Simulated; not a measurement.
# AlN (F-43m) under biaxial strain in the (111) plane, part 3 of 3

Aim: how do the optical modes of AlN (F-43m) shift and split under this strain?

DFT PBE, scalar-relativistic, plane waves, PAW; PAW set soft_1.

So far, mean static dielectric tensor (ions relaxed, fixed cell): step 4 (zone-centre response at rest) 8.65; step 6 (strain 4 %) 9.48.

### Step 8. Zone-centre modes of the member: biaxial strain of -4 % in the (111) plane

The zone-centre modes follow for biaxial strain of -4 % in the (111) plane, with the response to a field.

input.yaml reads:

```yaml
crystal:
  lattice:
    - [0.0796037288, 2.1928116249, 2.1928116249]
    - [2.1928116249, 0.0796037288, 2.1928116249]
    - [2.1928116249, 2.1928116249, 0.0796037288]
  atoms:
    - { symbol: "N", position: [0.2472824264, 0.2472824264, 0.2472824264] }
    - { symbol: Al, position: [0.0027175736, 0.0027175736, 0.0027175736] }
kpoints:
  mp_grid: { grid: [12, 12, 12] }
hamiltonian:
  xc: pbe
  pseudopotentials: { kind: paw, paw: { folder: soft_1 } }
scf:
  occupations: { method: fixed }
output:
  eigenvalues: true
phonons:
  method: dfpt
  dielectric: true
  rigid_motions: translations
```

Launch:

```sh
dft run input.yaml --threads 4 --pin off --max-ram 10240MiB --backend cpu --events-out ev --progress --plain --runs-dir out
```

Numbers of over 12 decimals in the logs are rounded to 6 here.

Log:

```text
[...]
Crystal: 2 atoms, lattice volume = 19.940 Å³
Basis set: ecut = 420 eV, 381 PW (Γ), exchange–correlation on 48×48×48 points (8 copies of the dense FFT grid, shifted against one another)
Bands: 8, of which v1, the nominal top of the filled ones, is band 4 counted from 1 (3 counted from 0)
Symmetry: 6 space group operations
k-points: 476 of 1728 (irreducible under 2 space group operations, time reversal used)
[...]
optical modes at Γ + LO–TO along q̂ = [1.0000, 0.0000, 0.0000]:
      ω (cm⁻¹)  modes    IR ((D/Å)²/amu)
[...]
optical modes at Γ + LO–TO along q̂ = [0.0000, 1.0000, 0.0000]:
      ω (cm⁻¹)  modes    IR ((D/Å)²/amu)
[...]
931.16      1            16.1738
  optical modes at Γ + LO–TO along q̂ = [0.0000, 0.0000, 1.0000]:
      ω (cm⁻¹)  modes    IR ((D/Å)²/amu)
        688.42      1            16.4010
        704.43      1            15.9974
        931.16      1            16.1738
[key lines of the parts left out:]
SCF converged after 9 iterations
Free energy (F): -924.105802 eV
Fermi energy:    7.632850 eV
```

It took 7.5 s on 4 threads of Arm Neoverse V2, shared host; peak memory 0.54 GiB; 28 s of CPU time.

This step gave:

| Quantity | Value |
| --- | --- |
| sum-rule residual before enforcement | 5.39e-5 eV/Å² |
| miss of the charge sum rule | 6.19e-6 e |
| highest optical mode at the zone centre (no LO-TO term) | 704.4 cm⁻¹ |
| lowest optical zone-centre mode | 680.7 cm⁻¹ |
| mean high-frequency dielectric constant | 4.54 |
| largest Born charge (third of the trace) | -2.544 e |
| mean static dielectric constant | 8.115 |
| top of the zone-centre spectrum with the field | 931.2 cm⁻¹ |

Without the LO-TO term. Patterns of degenerate modes are one choice out of their space. The modes at Γ (shares of kinetic energy by element, %):

| mode | frequency (cm⁻¹) | symmetry | N % | Al % |
| --- | --- | --- | --- | --- |
| 1 | 0.0 | acoustic | 34 | 66 |
| 2 | 0.0 | acoustic | 34 | 66 |
| 3 | 0.0 | acoustic | 34 | 66 |
| 4 | 680.7 | A1 | 66 | 34 |
| 5 | 704.4 | E | 66 | 34 |
| 6 | 704.4 | E | 66 | 34 |

Transverse modes. Lines of the infrared spectrum (strongest = 100):

| position (cm⁻¹) | label | relative intensity |
| --- | --- | --- |
| 681 | A1 | 52 |
| 704 | E | 100 |

Without the LO-TO term the lowest optical mode is real, 681 cm⁻¹, and the highest lies at 704.4 cm⁻¹.

Between step 4 and this run (strain -4 %) the value for the mean static dielectric tensor (ions relaxed, fixed cell) moves from 8.65 to 8.11 (-6 %).

### Step 9. The series together

The members are set side by side, also those not shown above.

Stress is positive in compression; energies are extrapolated to zero smearing, and E0 is that at rest; the axis is the normal of the plane; the edges not held and the atoms are relaxed in each cell. State of the crystal along the series:

| strain (%) | in-plane stress (GPa) | free strain along [111] (%) | E - E0 (meV/atom) | gap on mesh (eV) | ε∞ along the axis | ε∞ across the axis, mean | ε0 along the axis | ε0 across the axis, mean | largest Born charge in size, a third of the trace (e) |
| --- | --- | --- | --- | --- | --- | --- | --- | --- | --- |
| -4 | 22.27 | 1.424 | 55.47 | 3.1 | 4.658 | 4.481 | 8.485 | 7.929 | 2.544 |
| -3 | 16.1 | 1.062 | 30.57 | 3.173 | 4.641 | 4.507 | 8.534 | 8.068 | 2.544 |
| -2 | 10.34 | 0.7025 | 13.3 | 3.233 | 4.629 | 4.539 | 8.579 | 8.232 | 2.545 |
| -1 | 4.979 | 0.3486 | 3.247 | 3.278 | 4.623 | 4.578 | 8.618 | 8.425 | 2.546 |
| 0 | -6.41e-4 | 0 | 0 | 3.311 | 4.623 | 4.623 | 8.648 | 8.648 | 2.548 |
| 1 | -4.608 | -0.3425 | 3.112 | 3.229 | 4.629 | 4.675 | 8.668 | 8.902 | 2.551 |
| 2 | -8.858 | -0.678 | 12.2 | 3.149 | 4.64 | 4.734 | 8.676 | 9.191 | 2.553 |
| 3 | -12.76 | -1.007 | 26.87 | 3.071 | 4.655 | 4.798 | 8.674 | 9.518 | 2.555 |
| 4 | -16.33 | -1.329 | 46.72 | 2.995 | 4.676 | 4.869 | 8.662 | 9.889 | 2.559 |

Without the LO-TO term; optical modes are counted from below at rest and tracked from member to member by their patterns, and modes that stay within 0.3 cm⁻¹ of each other stand once; labels, where given, are those at rest; the edges not held and the atoms are relaxed in each cell. Optical modes along the series:

| strain (%) | optical mode 1 T2, doublet (cm⁻¹) | optical mode 2 T2, singlet (cm⁻¹) |
| --- | --- | --- |
| -4 | 704.4 | 680.7 |
| -3 | 688.4 | 667.2 |
| -2 | 671.5 | 655.1 |
| -1 | 653.8 | 644.5 |
| 0 | 635.4 | 635.4 |
| 1 | 616.4 | 627.6 |
| 2 | 596.8 | 621.2 |
| 3 | 576.8 | 616.2 |
| 4 | 556.5 | 612.4 |

Value and slope at zero strain of a cubic (a lower polynomial where under five rows exist) through the rows within 2 % of rest. Slopes at rest:

| mode | frequency (cm⁻¹) | shift per percent of strain (cm⁻¹) | shift per GPa of compressive stress (cm⁻¹) |
| --- | --- | --- | --- |
| optical mode 1 T2, doublet | 635.4 | -18.72 | 3.91 |
| optical mode 2 T2, singlet | 635.4 | -8.45 | 1.76 |

### Step 10. Outcome

| Item | Value |
| --- | --- |
| members | 9 |
| highest optical mode at the zone centre (no LO-TO term), at rest | 635.4 cm⁻¹ |
| biaxial modulus in the (111) plane | 479 GPa |
| optical mode 1 T2, doublet, shift per percent | -18.72 cm⁻¹ |
| optical mode 2 T2, singlet, shift per percent | -8.45 cm⁻¹ |

**Reading.** The stress changes by 4.79 GPa for each percent, a biaxial modulus of 479 GPa in the (111) plane. For each percent the free edge responds with -0.35 %. The strain lowers the symmetry: the level at 635.4 cm⁻¹ splits, into 704.4 and 680.7 cm⁻¹ at -4 %. The fastest shift in the table of slopes is -18.7 cm⁻¹ for each percent (optical mode 1 T2, doublet), or 3.9 cm⁻¹ for each GPa of compressive stress. For small strain, the measured shift of a line that Raman or infrared light can see, divided by its slope, estimates the stress, if the state of stress is of this kind. For infrared-active modes these slopes hold for the transverse lines; longitudinal ones carry the field and shift otherwise. These are harmonic frequencies at zero temperature: anharmonic shifts, linewidths and thermal expansion are left out. Only the zone centre was solved, so an instability at another wavevector cannot show here.

[Logs are printed without paths, hosts, clocks, repeated set-up lines and the standing remarks that a program may print on its own settings, such as how far it seeks lower states.]

[Hosts, paths, dates, database ids (printed as entryN), source tags and the programs' standing remarks are cut or masked in the printed files.]
